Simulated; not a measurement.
# Bands, cutoff and cost in G0W0 for SbSI (Pna2_1)

Wanted: a G0W0 gap for SbSI (Pna2_1) that is converged in bands and cutoff, or an estimate of the limit.

Method: G0W0 on LDA, plane waves, PAW.

## (1) The structure

It takes space group Pna2_1 (No. 33, orthorhombic). The conventional cell has a = 9.151 Å, b = 10.703 Å, c = 4.143 Å, α = 90.00°, β = 90.00°, γ = 90.00°. Sb has 3 S at 2.49 to 2.78 Å and 2 I at 3.07 to 3.18 Å nearest. Nearest to S lie 3 Sb at 2.49 to 2.78 Å. Nearest to I lie 2 Sb at 3.07 to 3.18 Å. Farther neighbours and most contacts between anions are not listed.

The cell and positions are those that the Materials Project relaxed with its own functionals (PBE, PBE+U or r2SCAN), kept fixed. Spin-orbit coupling is left out unless a step names it. The default PAW set here is soft_2. Its files were made with PBE.

## (2) 151 empty bands, screening to 30 eV

G0W0 replaces the xc potential by the self-energy, built once from these orbitals. Only a window of levels is corrected, while the sums run over the empty bands that the input names.

input.yaml reads:

```yaml
crystal:
  lattice:
    - [9.150549, 0.0, 0.0]
    - [0.0, 10.702902, 0.0]
    - [0.0, 0.0, 4.14322]
  atoms:
    - { symbol: Sb, position: [0.604376, 0.377816, 0.281016] }
    - { symbol: Sb, position: [0.395624, 0.622184, 0.781016] }
    - { symbol: Sb, position: [0.895624, 0.877816, 0.781016] }
    - { symbol: Sb, position: [0.104376, 0.122184, 0.281016] }
    - { symbol: S, position: [0.350023, 0.459803, 0.267326] }
    - { symbol: S, position: [0.649977, 0.540197, 0.767326] }
    - { symbol: S, position: [0.149977, 0.959803, 0.767326] }
    - { symbol: S, position: [0.850023, 0.040197, 0.267326] }
    - { symbol: I, position: [0.009848, 0.68223, 0.260958] }
    - { symbol: I, position: [0.990152, 0.31777, 0.760958] }
    - { symbol: I, position: [0.490152, 0.18223, 0.760958] }
    - { symbol: I, position: [0.509848, 0.81777, 0.260958] }
kpoints:
  mp_grid: { grid: [2, 2, 4] }
hamiltonian:
  xc: lda
scf:
  occupations: { method: fixed }
gw:
  n_empty_bands: 151
  ecut_chi: 30
  qp_bands: [v4, c4]
  qp_kpoints: band_edges
  screening: { model: contour_deformation }
```

The run is started by

```
$ dft run input.yaml --threads 24 --pin off --max-ram 82944MiB --backend cuda --events-out ev --progress --plain --runs-dir out --devices 1 --max-vram 78GiB
```

Numbers of over 12 decimals in the logs are rounded to 6 here.

Log:

```text
GPUs: using 1 of 1 available (devices: 1).
Engine: dft, aarch64-unknown-linux-gnu
Pseudopotentials: kind: paw
Pseudopotential: Sb, paw, valence charge 15, recommended cutoff 420 eV (normal), Sb.paw
Pseudopotential: S, paw, valence charge 6, recommended cutoff 420 eV (normal), S.paw
Pseudopotential: I, paw, valence charge 17, recommended cutoff 420 eV (normal), I.paw
Functional definition: SPW92
  exchange = slater_x
  correlation = pw_c
[...]
Crystal: 12 atoms, lattice volume = 405.776 Å³
Basis set: ecut = 420 eV, 7949 PW (Γ)
Bands: 92, of which v1, the nominal top of the filled ones, is band 76 counted from 1 (75 counted from 0)
Symmetry: 4 space group operations
Space group: Pna21 (ITA 33), of the structure as read, at distance tolerance 7.4e-5 Å
k-points: 12 of 16 (time reversal used)
Non-local potential: Sb, projectors of the file, l = 0: 2, l = 1: 2, l = 2: 2, l = 3: 2
Non-local potential: S, projectors of the file, l = 0: 2, l = 1: 2, l = 2: 2
Non-local potential: I, projectors of the file, l = 0: 2, l = 1: 2, l = 2: 2, l = 3: 2
PAW form: soft (Blöchl's): semilocal exchange-correlation on the pseudo side does not see the compensation charge
PAW frozen core: Sb, regenerated for the run's functional, and the local potential with it (the file was generated under x = pbe(κ = 0.804, μ = 0.219515), c = pbe(β = 0.066725))
PAW frozen core: S, regenerated for the run's functional, and the local potential with it (the file was generated under x = pbe(κ = 0.804, μ = 0.219515), c = pbe(β = 0.066725))
PAW frozen core: I, regenerated for the run's functional, and the local potential with it (the file was generated under x = pbe(κ = 0.804, μ = 0.219515), c = pbe(β = 0.066725))
PAW one-centre angular grid: Sb, 590 points (default); XC on 64 Gauss nodes
PAW one-centre angular grid: S, 110 points (default); XC on 64 Gauss nodes
PAW one-centre angular grid: I, 590 points (default); XC on 64 Gauss nodes
Initial density: superposition of atomic densities (neutral atoms: chi_scale 0, normalization atom), corrected by the library's trained network
Initial wavefunctions: pseudopotential atomic-orbital guess
[...]
Functional: x = slater, c = lda
SCF iter   1: F=—  HF=-58248.107468 eV  |F-HF|=—  |Δ(HF+E_count)|=         —  Δρ=5.38e-3  dr2=1.19e-1  ethr=1.77e-3  ⟨swp⟩=5.2  Hψ=3619  notcnv=0  defer=161
preconditioner: auto → Resta (q_TF=auto, 2.316 Å⁻¹)  ε∞=4.2  [insulator: Δε(μ)=1.591 eV  Ē_g=8.726 eV  n_scr=82 (ndim 8)  ℏωp=15.6 eV  f_vac=0.065  ε∞_Penn≈4.2]
SCF iter   2: F=—  HF=-58248.073312 eV  |F-HF|=—  |Δ(HF+E_count)|=   3.42e-2  Δρ=2.70e-3  dr2=1.46e-2  ethr=7.82e-5  ⟨swp⟩=2.2  Hψ=1959  notcnv=0  defer=168
SCF iter   3: F=—  HF=-58248.069725 eV  |F-HF|=—  |Δ(HF+E_count)|=   3.59e-3  Δρ=7.44e-4  dr2=2.28e-3  ethr=9.60e-6  ⟨swp⟩=2.3  Hψ=1699  notcnv=0  defer=166
SCF iter   4: F=—  HF=-58248.069466 eV  |F-HF|=—  |Δ(HF+E_count)|=   2.60e-4  Δρ=1.95e-4  dr2=1.91e-4  ethr=1.50e-6  ⟨swp⟩=2.0  Hψ=1270  notcnv=0  defer=166
SCF iter   5: F=—  HF=-58248.069486 eV  |F-HF|=—  |Δ(HF+E_count)|=   2.01e-5  Δρ=4.04e-5  dr2=1.29e-5  ethr=1.26e-7  ⟨swp⟩=2.4  Hψ=1562  notcnv=0  defer=161
SCF iter   6: F=—  HF=-58248.069487 eV  |F-HF|=—  |Δ(HF+E_count)|=   1.26e-6  Δρ=1.56e-5  dr2=1.64e-6  ethr=8.50e-9  ⟨swp⟩=2.0  Hψ=1664  notcnv=0  defer=150
SCF iter   7: F=—  HF=-58248.069487 eV  |F-HF|=—  |Δ(HF+E_count)|=   2.04e-7  Δρ=3.54e-6  dr2=1.11e-7  ethr=1.08e-9  ⟨swp⟩=2.0  Hψ=1664  notcnv=0  defer=150
SCF iter   8: F=-58248.069487 eV  HF=-58248.069487 eV  |F-HF|=7.20e-10  |Δ(HF+E_count)|=  1.24e-10  Δρ=9.26e-7  dr2=6.82e-9  ethr=6.58e-11  ⟨swp⟩=15.5  Hψ=5062  notcnv=0
SCF 1 converged in 8 iterations: F = -58248.069487 eV  dr2 = 6.82e-9
  greatest PAW one-centre occupation: 1.000 electrons in one spin orbital (limit 2), on the I atom at site 11 (counted from 0), in its partial waves of l = 2
[...]
NSCF: frozen V_eff on 12 k-points
[...]
SCF converged after 8 iterations
[...]
3    80      7.0201    -9.1802    -3.0603   -13.3228  0.7631     8.1332     8.1025  root
     4    73      4.4698   -16.8680     2.2300   -14.9524  0.7380     4.7821     4.7843  root
     4    74      4.4698   -16.8680     2.2300   -14.9524  0.7380     4.7821     4.7843  root
     4    75      4.5268   -16.6955     2.0851   -14.9601  0.7411     4.8740     4.8766  root
     4    76      4.5268   -16.6955     2.0851   -14.9601  0.7411     4.8740     4.8766  root
     4    77      7.1132    -9.4814    -3.0058   -13.5525  0.7624     8.2083     8.1785  root
     4    78      7.1132    -9.4814    -3.0058   -13.5525  0.7624     8.2083     8.1785  root
     4    79      7.3872   -10.0268    -2.9534   -14.1380  0.7597     8.5840     8.5450  root
     4    80      7.3872   -10.0268    -2.9534   -14.1380  0.7597     8.5840     8.5450  root
     5    73      4.3143   -17.1684     2.8000   -14.4753  0.7261     4.4208     4.4212  root
     5    74      4.3143   -17.1684     2.8000   -14.4753  0.7261     4.4208     4.4212  root
     5    75      4.6474   -17.0714     2.2388   -15.1550  0.7415     4.9675     4.9698  root
     5    76      4.6474   -17.0714     2.2388   -15.1550  0.7415     4.9675     4.9698  root
     5    77      7.2596    -8.8452    -3.1419   -13.0146  0.7676     8.3140     8.2871  root
     5    78      7.2596    -8.8452    -3.1419   -13.0146  0.7676     8.3140     8.2871  root
     5    79      7.3221    -9.1768    -2.9721   -13.1819  0.7616     8.3834     8.3550  root
     5    80      7.3221    -9.1768    -2.9721   -13.1819  0.7616     8.3834     8.3550  root
     6    73      4.3433   -17.3787     2.5648   -15.0645  0.7328     4.5924     4.5940  root
     6    74      4.3433   -17.3787     2.5648   -15.0645  0.7328     4.5924     4.5940  root
     6    75      4.7574   -17.1497     2.3753   -15.0547  0.7393     5.0359     5.0376  root
     6    76      4.7574   -17.1497     2.3753   -15.0547  0.7393     5.0359     5.0376  root
     6    77      6.9214    -9.0562    -3.1211   -13.2429  0.7646     8.0163     7.9870  root
     6    78      6.9214    -9.0562    -3.1211   -13.2429  0.7646     8.0163     7.9870  root
     6    79      6.9515   -10.2162    -2.8065   -14.1494  0.7639     8.1142     8.0782  root
[...]
11    73      4.3999   -16.9110     2.4255   -14.7134  0.7347     4.6265     4.6278  root
    11    74      4.3999   -16.9110     2.4255   -14.7134  0.7347     4.6265     4.6278  root
    11    75      4.4065   -16.9143     2.4430   -14.6916  0.7345     4.6255     4.6267  root
    11    76      4.4065   -16.9143     2.4430   -14.6916  0.7345     4.6255     4.6267  root
    11    77      7.3528    -9.3503    -3.0293   -13.4586  0.7621     8.4635     8.4318  root
    11    78      7.3528    -9.3503    -3.0293   -13.4586  0.7621     8.4635     8.4318  root
    11    79      7.4092    -9.3569    -3.0454   -13.4842  0.7614     8.5236     8.4911  root
    11    80      7.4092    -9.3569    -3.0454   -13.4842  0.7614     8.5236     8.4911  root
```

Run time: 6.2 s. Hardware: 1 × NVIDIA GB200 (shared by 2 runs) with 24 threads of Arm Neoverse V2, shared host; peak memory 1.9 GiB.

The column dr2 measures how far the density is from self-consistency, as an energy; F and HF (Harris–Foulkes) agree once it is small.

This step gave:

- bands summed: 227
- RPA ε∞ on this mesh (eigenvalues): 5.209, 8.224, 12.76
- plane waves in the screening matrix: 147
- q-points in the mesh: 16
- G0W0 gap on the mesh: 2.363 eV
- k of the valence top: 0, 0, 0.25
- k of the conduction bottom: -0.5, -0.5, 0
- starting gap on the mesh: 1.633 eV
- Z at the valence top: 0.7444
- Z at the conduction bottom: 0.7732
- least direct G0W0 gap on the computed points: 2.446 eV

The gap on the mesh goes from 1.63 eV to 2.36 eV, a correction of +0.73 eV, though a band edge has moved to another state.

## (3) 428 empty bands, screening to 60 eV

Bands and screening cutoff are moved together, since each hides the error of the other.

Edit input.yaml of step 2 so:

```diff
@@ -25,4 +25,4 @@
 gw:
-  n_empty_bands: 151
-  ecut_chi: 30
+  n_empty_bands: 428
+  ecut_chi: 60
   qp_bands: [v4, c4]
```

Log:

```text
GPUs: using 1 of 1 available (devices: 1).
[...]
Crystal: 12 atoms, lattice volume = 405.776 Å³
Basis set: ecut = 420 eV, 7949 PW (Γ)
Bands: 92, of which v1, the nominal top of the filled ones, is band 76 counted from 1 (75 counted from 0)
Symmetry: 4 space group operations
[...]
k-points: 12 of 16 (time reversal used)
[...]
SCF iter   1: F=—  HF=-58248.107468 eV  |F-HF|=—  |Δ(HF+E_count)|=         —  Δρ=5.38e-3  dr2=1.19e-1  ethr=1.77e-3  ⟨swp⟩=5.2  Hψ=3619  notcnv=0  defer=161
[...]
SCF iter   8: F=-58248.069487 eV  HF=-58248.069487 eV  |F-HF|=7.20e-10  |Δ(HF+E_count)|=  1.24e-10  Δρ=9.26e-7  dr2=6.82e-9  ethr=6.58e-11  ⟨swp⟩=15.5  Hψ=5062  notcnv=0
SCF 1 converged in 8 iterations: F = -58248.069487 eV  dr2 = 6.82e-9
[...]
NSCF: frozen V_eff on 12 k-points
[...]
SCF converged after 8 iterations
[...]
3    80      7.0201    -9.1802    -3.4084   -13.3228  0.7570     7.7668     7.7543  root
     4    73      4.4698   -16.8680     1.8781   -14.9524  0.7309     4.4324     4.4324  root
     4    74      4.4698   -16.8680     1.8781   -14.9524  0.7309     4.4324     4.4324  root
     4    75      4.5268   -16.6955     1.7188   -14.9601  0.7341     4.5103     4.5103  root
     4    76      4.5268   -16.6955     1.7188   -14.9601  0.7341     4.5103     4.5103  root
     4    77      7.1132    -9.4814    -3.3465   -13.5525  0.7564     7.8498     7.8377  root
     4    78      7.1132    -9.4814    -3.3465   -13.5525  0.7564     7.8498     7.8377  root
     4    79      7.3872   -10.0268    -3.3319   -14.1380  0.7527     8.1816     8.1665  root
[...]
11    77      7.3528    -9.3503    -3.3761   -13.4586  0.7556     8.0977     8.0849  root
    11    78      7.3528    -9.3503    -3.3761   -13.4586  0.7556     8.0977     8.0849  root
    11    79      7.4092    -9.3569    -3.3937   -13.4842  0.7549     8.1558     8.1427  root
    11    80      7.4092    -9.3569    -3.3937   -13.4842  0.7549     8.1558     8.1427  root
```

It took 12 s on 1 × NVIDIA GB200 (shared by 2 runs) with 24 threads; peak memory 2.9 GiB.

Numbers from this step:

* bands summed: 504
* RPA ε∞ on this mesh (eigenvalues): 5.169, 8.100, 12.37
* plane waves in the screening matrix: 443
* q-points in the mesh: 16
* G0W0 gap on the mesh: 2.405 eV
* k of the valence top: 0, 0, 0.25
* k of the conduction bottom: -0.5, -0.5, 0
* starting gap on the mesh: 1.633 eV
* Z at the valence top: 0.7370
* Z at the conduction bottom: 0.7674
* least direct G0W0 gap on the computed points: 2.475 eV

Against the run with 2×2×4 mesh, 151 empty bands, screening to 30 eV, the gap moves by +0.04 eV.

## (4) 921 empty bands, screening to 100 eV

Edit input.yaml of step 3 so:

```diff
@@ -25,4 +25,4 @@
 gw:
-  n_empty_bands: 428
-  ecut_chi: 60
+  n_empty_bands: 921
+  ecut_chi: 100.0
   qp_bands: [v4, c4]
```

Log:

```text
GPUs: using 1 of 1 available (devices: 1).
[...]
Crystal: 12 atoms, lattice volume = 405.776 Å³
Basis set: ecut = 420 eV, 7949 PW (Γ)
Bands: 92, of which v1, the nominal top of the filled ones, is band 76 counted from 1 (75 counted from 0)
Symmetry: 4 space group operations
[...]
k-points: 12 of 16 (time reversal used)
[...]
4    78      7.1132    -9.4814    -3.5841   -13.5525  0.7537     7.6052     7.6002  root
     4    79      7.3872   -10.0268    -3.5883   -14.1380  0.7499     7.9162     7.9101  root
[...]
11    77      7.3528    -9.3503    -3.6095   -13.4586  0.7529     7.8570     7.8516  root
    11    78      7.3528    -9.3503    -3.6095   -13.4586  0.7529     7.8570     7.8516  root
    11    79      7.4092    -9.3569    -3.6279   -13.4842  0.7521     7.9141     7.9085  root
    11    80      7.4092    -9.3569    -3.6279   -13.4842  0.7521     7.9141     7.9085  root
[key lines of the parts left out:]
SCF converged after 8 iterations
```

Elapsed: 47 s, on 1 × NVIDIA GB200 (shared by 2 runs) with 24 threads; peak memory 4.8 GiB.

Numbers from this step:

| Item | Value |
| --- | --- |
| bands summed | 997 |
| RPA ε∞ on this mesh (eigenvalues) | 5.161, 8.072, 12.29 |
| plane waves in the screening matrix | 929 |
| G0W0 gap on the mesh | 2.459 eV |
| k of the valence top | 0, 0, 0.25 |
| k of the conduction bottom | -0.5, -0.5, 0 |
| starting gap on the mesh | 1.633 eV |
| least direct G0W0 gap on the computed points | 2.514 eV |

Against the run with 2×2×4 mesh, 428 empty bands, screening to 60 eV, the gap moves by +0.05 eV.

## (5) Changing the k mesh: 2×2×2 mesh, 428 empty bands, screening to 60 eV

Only the mesh changes. It samples the long-range screening, which converges on its own terms. Bands and cutoff differ from the step before, so it is read against an earlier run that matches them.

Edit input.yaml of step 4 so:

```diff
@@ -19,3 +19,3 @@
 kpoints:
-  mp_grid: { grid: [2, 2, 4] }
+  mp_grid: { grid: [2, 2, 2] }
 hamiltonian:
@@ -25,4 +25,4 @@
 gw:
-  n_empty_bands: 921
-  ecut_chi: 100.0
+  n_empty_bands: 428
+  ecut_chi: 60
   qp_bands: [v4, c4]
```

Log:

```text
GPUs: using 1 of 1 available (devices: 1).
[...]
Crystal: 12 atoms, lattice volume = 405.776 Å³
Basis set: ecut = 420 eV, 7949 PW (Γ)
Bands: 92, of which v1, the nominal top of the filled ones, is band 76 counted from 1 (75 counted from 0)
Symmetry: 4 space group operations
[...]
k-points: 8
[...]
1    78      7.3497    -9.3459    -3.3690   -13.4078  0.7521     8.0542     8.0425  root
     1    79      7.9588    -9.0872    -3.8249   -13.6530  0.7432     8.7186     8.6996  root
[...]
7    77      7.3562    -9.3554    -3.3734   -13.4489  0.7552     8.0885     8.0763  root
     7    78      7.3562    -9.3554    -3.3734   -13.4489  0.7552     8.0885     8.0763  root
     7    79      7.4133    -9.3600    -3.3917   -13.4736  0.7543     8.1477     8.1351  root
     7    80      7.4133    -9.3600    -3.3917   -13.4736  0.7543     8.1477     8.1351  root
[key lines of the parts left out:]
SCF converged after 8 iterations
```

Run time: 5.5 s. Hardware: 1 × NVIDIA GB200 (shared by 2 runs) with 24 threads; peak memory 2.3 GiB; 17 s of CPU time.

Numbers from this step:

| Quantity | Value |
| --- | --- |
| bands summed | 504 |
| RPA ε∞ on this mesh (eigenvalues) | 5.297, 8.815, 14.34 |
| plane waves in the screening matrix | 443 |
| G0W0 gap on the mesh | 2.403 eV |
| k of the valence top | -0.5, 0, 0 |
| k of the conduction bottom | -0.5, -0.5, 0 |
| starting gap on the mesh | 1.621 eV |
| least direct G0W0 gap on the computed points | 2.433 eV |

Against the run with 2×2×4 mesh, 428 empty bands, screening to 60 eV, the gap moves by −0.001 eV. A band edge is found at another k point on this mesh.

(Continued in part 2 of 2.)

[Paths, hosts, dates, memory and timing lines, banners, echoed tables and standing remarks are left out of the program output.]

[Logs are printed without paths, hosts, clocks, repeated set-up lines and the standing remarks that a program may print on its own settings, such as how far it seeks lower states.]

[Runs of the session that timed out or met a known fault of the program may be left out.]

[Cells called generated may have been cut or substituted from an entry of the Crystallography Open Database or the Materials Project.]

[Hosts, paths, dates, database ids (printed as entryN), source tags and the programs' standing remarks are cut or masked in the printed files.]
